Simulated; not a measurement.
# Ge_Sn in SnO2 (P4_2/mnm), charge 0, part 2 of 2

How does the lattice of SnO2 (P4_2/mnm) respond to Ge_Sn at charge 0, and which states lie at the filling edge? The model is a cell of 72 host atoms with 1 Sn taken out and 1 Ge put in.

Plane-wave PAW DFT, r2SCAN; relaxation and single points of a defect supercell.

So far: Set-up; Relaxation, r2SCAN.

### 3. Levels and charges at this geometry

Level of this step: plane-wave PAW DFT, r2SCAN; single point of a neutral defect supercell on the structure relaxed with r2SCAN; PAW set soft_1.

The relaxed structure is kept and the sampling changed to a 2×2×2 shifted mesh. This run also reports how far each state near the gap is spread.

The sampling is now a 2×2×2 shifted mesh.

Contents of q0.point/input.yaml:

```yaml
crystal:
  checkpoint: "../q0.relax.run"
  host: checkpoint
basis:
  ecutwfc: 500
  xc_grid: 2
hamiltonian:
  xc: r2scan
  pseudopotentials: { kind: paw, paw: { folder: soft_1 } }
kpoints:
  mp_grid: { grid: [2, 2, 2], shift: [0.5, 0.5, 0.5] }
scf:
  occupations: { method: fermi_dirac, width: 0.01 }
  max_iter: 60
output:
  forces: true
  eigenvalues: true
  charged_corrections:
    epsilon: [4.6, 4.6, 4.91]
    static_epsilon: [13.48, 13.48, 10.42]
    defect_position: [0.5, 0.5, 0.666667]
  eigenstates: { localisation: true }
  populations: true
  band_densities: [{ bands: [v1, v1] }, { bands: [c1, c1] }]
  write_density: true
  write_potential: true
  volumetric_format: npy
checkpoint:
  read: "../q0.relax.run"
  write: "../q0.point.run"
  compress: false
  write_wavefunctions: false
  write_every: 100000
```

The run is started by

```bash
dft run input.yaml --threads 4 --pin off --max-ram 15073MiB --backend cpu --events-out ev --progress --plain --runs-dir out
```

Numbers of over 12 decimals in the logs are rounded to 6 here.

The log of the run:

```text
[...]
Warning: at least one further symmetry operation maps every atom of the structure, as the run holds it, onto an atom to within 2.17e-5 (fractional), and is not used: no operation is sought that the atoms, as the run holds them, miss by more than 2.00e-5, [...]
crystal.checkpoint: the structure is that of <dir>, a `relax` run, at its step 6: its result, under r2scan at a charge of 0 e; 72 atoms read, 0 with a starting moment; crystal.structure_sha256 for this input is
[...]
Crystal: 72 atoms, lattice volume = 869.415 Å³
Basis set: ecut = 500 eV, 22119 PW (Γ), exchange–correlation on 144×144×144 points (8 copies of the dense FFT grid, shifted against one another)
Bands: 384, of which v1, the nominal top of the filled ones, is band 312 counted from 1 (311 counted from 0)
Symmetry: 1 space group operations
[...]
k-points: 4 of 8 (time reversal used)
[...]
SCF iter   4: F=-170494.313989 eV  HF=-170494.313989 eV  |F-HF|=3.61e-8  |Δ(HF+E_count)|=   3.07e-6  Δρ=4.12e-6  dr2=8.50e-8  dr2_τ=9.48e-9  ethr=1.60e-11  ⟨swp⟩=13.0  Hψ=12466  notcnv=0
SCF 1 converged in 4 iterations: F = -170494.313989 eV  dr2 = 8.50e-8
[...]
SCF converged after 4 iterations
Free energy (F): -170494.313989 eV
[...]
Internal energy: -170494.313989 eV  (E = F + TS)
E sigma→0 (E₀):  -170494.313989 eV
Fermi energy:    10.128478 eV
[...]
--- Forces (eV/Å), atoms counted from 1 ---
  atom   1  Sn     0.00002572     0.00007402    -0.00036968
  atom   2  Sn     0.00053167     0.00057622    -0.00048682
  [... 15 atoms left out ...]
  atom  18  O     -0.00179807    -0.00185965    -0.00014689
  [... 9 atoms left out ...]
  atom  28  O     -0.00419691     0.00124178    -0.00047352
  [... 5 atoms left out ...]
  atom  34  O     -0.00163814     0.00414982     0.00039243
  atom  35  O      0.00262623     0.00242579    -0.00173778
  [... 9 atoms left out ...]
  atom  45  O      0.00109456    -0.00420499    -0.00058614
  [... 5 atoms left out ...]
  atom  51  O      0.00390663    -0.00160468     0.00066833
  [... 4 atoms left out ...]
  atom  56  Sn     0.00039093     0.00007709    -0.00077462
  [... 5 atoms left out ...]
  atom  62  Sn    -0.00034109    -0.00016329     0.00091543
  [... 5 atoms left out ...]
  atom  68  Ge     0.00044987     0.00028348     0.00004241
  [... 2 atoms left out ...]
  atom  71  O      0.00198599     0.00151480    -0.00017803
  [... 1 atom left out ...]
  max |Σ_I F_I| component: 2.86e-4 eV/Å
--- Band table (eV) ---
[...]
[... further k-points left out ...]
--- Löwdin populations: 72 sites ---
  site symbol       q [e]
     0     Sn     12.1454
     1     Sn     12.1516
  [... 15 atoms left out ...]
    17      O      6.7995
  [... 9 atoms left out ...]
    27      O      6.7992
  [... 5 atoms left out ...]
    33      O      6.7993
    34      O      6.8612
  [... 9 atoms left out ...]
    44      O      6.7992
  [... 5 atoms left out ...]
    50      O      6.7992
  [... 4 atoms left out ...]
    55     Sn     12.1529
  [... 5 atoms left out ...]
    61     Sn     12.1529
  [... 5 atoms left out ...]
    67     Ge     12.5194
  [... 2 atoms left out ...]
    70      O      6.7995
  [... 1 atom left out ...]
  spilling = 0.005008 (of n_electrons = 624.000000)
--- Band densities, each state counted as filled ---
  window                                       electrons  max residual (eV)  cut levels
  bands: [v1, v1]                               2.000000             3.3e-9           0
  bands: [c1, c1]                               2.000000             1.6e-4           0
```

It took 2.9 min on 4 threads of Arm Neoverse V1, shared host; peak memory 7.2 GiB.

Under r2SCAN at a 2×2×2 shifted mesh the largest force component on this structure is 0.00 eV/Å.

From eigenstates.tsv, first k-point; energies on the run's zero. The participation number counts the atoms that a state is spread over, of 72; bands count from 0.

| spin | band | energy (eV) | occupation | participation | largest share on | share |
| --- | --- | --- | --- | --- | --- | --- |
| both | 306 | 8.213 | 2.00 | 38.7 | O64 | 0.04 |
| both | 307 | 8.241 | 2.00 | 28.6 | O11 | 0.08 |
| both | 308 | 8.294 | 2.00 | 34.1 | O35 | 0.06 |
| both | 309 | 8.322 | 2.00 | 33.8 | O22 | 0.05 |
| both | 310 | 8.418 | 2.00 | 19.1 | O18 | 0.13 |
| both | 311 | 8.684 | 2.00 | 36.0 | O18 | 0.06 |
| both | 312 | 11.576 | 0.00 | 69.4 | Ge68 | 0.02 |
| both | 313 | 13.063 | 0.00 | 45.3 | Sn56 | 0.04 |
| both | 314 | 13.135 | 0.00 | 47.8 | Sn20 | 0.04 |
| both | 315 | 13.327 | 0.00 | 69.8 | Ge68 | 0.02 |
| both | 316 | 13.835 | 0.00 | 61.0 | Sn19 | 0.03 |

Under r2SCAN at the first k-point of a 2×2×2 shifted mesh, the highest filled state is spread over 36 of 72 atoms, and the lowest empty one, 2.89 eV above it, is spread over 69 of 72 atoms.

Valence electrons by atom (Löwdin), nearest atoms first, with the excess over far atoms of the same element, which can also hold differences between inequivalent host sites (the log counts sites from 0):

| atom | distance from the centre (Å) | electrons | excess |
| --- | --- | --- | --- |
| Ge68 | 0.01 | 12.519 | - |
| O34 | 1.94 | 6.799 | -0.062 |
| O28 | 1.94 | 6.799 | -0.062 |
| O51 | 1.94 | 6.799 | -0.062 |
| O45 | 1.94 | 6.799 | -0.062 |
| O18 | 1.94 | 6.799 | -0.062 |
| O71 | 1.95 | 6.799 | -0.062 |
| Sn56 | 3.16 | 12.153 | 0.006 |

Smooth density of the highest filled band in the ab plane at fractional z = 0.667, through the centre, with atoms of Sn and O and Ge within 0.45 Å of it.

Ten steps, logarithmic in the rise over the least value, from '0' (0.00 Å⁻³) to '9' (0.21 Å⁻³), each cell a mean:
```
000000001100000000000010000
000000023310000000001232000
000000136621000000002574100
000000135664100000002466520
000000000564100001000036531
001110000232101233200013210
013540000000002466300000000
024763200000002699432100000
012476410000002579974100000
000155310000000127864100000
000022100000000014432100000
000000000000000001111000000
000000122210000000000110000
000000246640000000001232000
000000258963200000002475110
000000247898410000002467631
000000010687410000000026531
001110001454210011100013210
013441000121100234200000000
014763200000001367421000000
012467410000000245752000000
000145310000000003542000000
000012100000000001221000000
000000000000000000000000000
```
Columns run along a (9.5 Å), rows up along b (9.5 Å). Atoms in or near the plane, at fractional coordinates: Sn at (0.00, 0.00), O at (0.16, 0.16), O at (0.36, 0.36), Sn at (0.00, 0.50), O at (0.15, 0.65), O at (0.35, 0.85), Sn at (0.50, 0.00), O at (0.65, 0.15), O at (0.85, 0.35), Ge at (0.50, 0.50), O at (0.65, 0.65), O at (0.84, 0.84).

Smooth density of the lowest empty band in the ab plane at fractional z = 0.667, through the centre, with atoms of Sn and O and Ge within 0.45 Å of it.

Ten even steps from '0' (-3.73 × 1e-2 Å⁻³) to '9' (3.49 × 1e-2 Å⁻³), each cell a mean:
```
456555555555555555555555555
665555555555555555555555556
555555556665555555555566555
555555557975555555555698655
555555556765555555555577555
555555555555555555555555555
555565555555555555555555555
555697555555555568755555555
555687555555555569855555555
555555555555666556655555555
555555555556666655555555555
455555555556602665555555554
455555555556635665555555555
555555555555666655555555555
555555556775555555555566555
555555556986555555555698655
555555555665555555555577555
555555555555555555555555555
555565555555555555555555555
555698555555555558865555555
555687555555555557865555555
655555555555555555555555556
555555555555555555555555565
456555555555544555555555654
```
Columns run along a (9.5 Å), rows up along b (9.5 Å). Atoms in or near the plane, at fractional coordinates: Sn at (0.00, 0.00), O at (0.16, 0.16), O at (0.36, 0.36), Sn at (0.00, 0.50), O at (0.15, 0.65), O at (0.35, 0.85), Sn at (0.50, 0.00), O at (0.65, 0.15), O at (0.85, 0.35), Ge at (0.50, 0.50), O at (0.65, 0.65), O at (0.84, 0.84).

Valence density in the ab plane at fractional z = 0.667, through the centre, with atoms of Sn and O and Ge within 0.45 Å of it. It is the smooth field of the valence electrons, not physical close to the nuclei.

Values in e/Å³, 13 rows by 16 columns, each cell a mean:
```
 5  1  0  0  0  1  1  4  5  1  0  0  0  0  1  4
 0  0  0  0  1  5  3  0  0  0  0  0  1  5  2  0
 0  0  0  0  1  3  2  0  0  0  0  0  1  3  2  0
 0  1  2  1  0  0  0  0  0  1  2  1  0  0  0  0
 0  2  6  2  0  0  0  0  0  2  6  2  0  0  0  0
 3  1  1  0  0  0  0  2  3  1  1  1  0  0  0  2
 9  1  0  0  0  0  0 10 20  1  0  0  0  0  1  6
 1  0  0  0  0  2  2  1  1  0  0  0  0  2  1  1
 0  0  0  0  1  5  4  0  0  0  0  0  1  6  3  0
 0  0  0  0  0  1  0  0  0  0  0  0  0  1  1  0
 0  1  5  2  0  0  0  0  0  1  5  2  0  0  0  0
 1  1  3  2  0  0  0  0  1  1  4  2  0  0  0  0
 8  1  0  0  0  0  0  5  8  1  0  0  0  0  0  5
```
Columns run along a (9.5 Å), rows up along b (9.5 Å). Atoms in or near the plane, at fractional coordinates: Sn at (0.00, 0.00), O at (0.16, 0.16), O at (0.36, 0.36), Sn at (0.00, 0.50), O at (0.15, 0.65), O at (0.35, 0.85), Sn at (0.50, 0.00), O at (0.65, 0.15), O at (0.85, 0.35), Ge at (0.50, 0.50), O at (0.65, 0.65), O at (0.84, 0.84).

### 4. What came out

```yaml
charge: 0
total_moment: none, the run has no spin polarisation
energy_gained_in_the_first_finished_relaxation_of_this_state_as_set_up: 2.42 eV, from the randomly displaced start
largest_displacement_from_the_ideal_sites: 0.13 Å
neighbours_of_ge68: O 1.94, O 1.94, O 1.94, O 1.94, O 1.95, O 1.95 Å
move_of_ge68_off_its_site: 0.00 Å
highest_filled_state_at_the_first_k_point: spread over 36 of 72 atoms
lowest_empty_state_at_the_first_k_point: 2.89 eV above it, spread over 69 of 72 atoms
```

What this shows: At charge 0 the cell relaxes by 2.42 eV from its start (a figure that depends in part on that start) in its first finished relaxation; after the last one (r2SCAN) atoms stand up to 0.13 Å from the ideal sites; at the first k-point the highest filled state is spread over 36 of 72 atoms and the lowest empty one lies 2.89 eV above it. place-levels (r2SCAN) holds charge 0 at 0 μB, and puts (+1/0) at 0.00 eV (with band filling) and (0/−1) at 1.81 eV (with band filling) above the valence top, with a gap of 1.80 eV. The energy fell by 2.425 eV from the randomly displaced start; against the sites as typed, O51 ends farthest off, by 0.13 Å, once the mean shift is taken out. Keep in mind: r2SCAN makes the gap too small and tends to spread out bound carriers; spin–orbit coupling, which can matter with heavy atoms, is left out.

[Logs are printed without paths, hosts, clocks, repeated set-up lines and the standing remarks that a program may print on its own settings, such as how far it seeks lower states.]

[Hosts, paths, dates, database ids (printed as entryN), source tags and the programs' standing remarks are cut or masked in the printed files.]

[A defect's name tells the site on which it was built; relaxed atoms can leave that site.]

[For some hosts the program warned that the k-mesh of the response run may be too coarse for force constants and the static dielectric constant; such warnings are not shown here.]
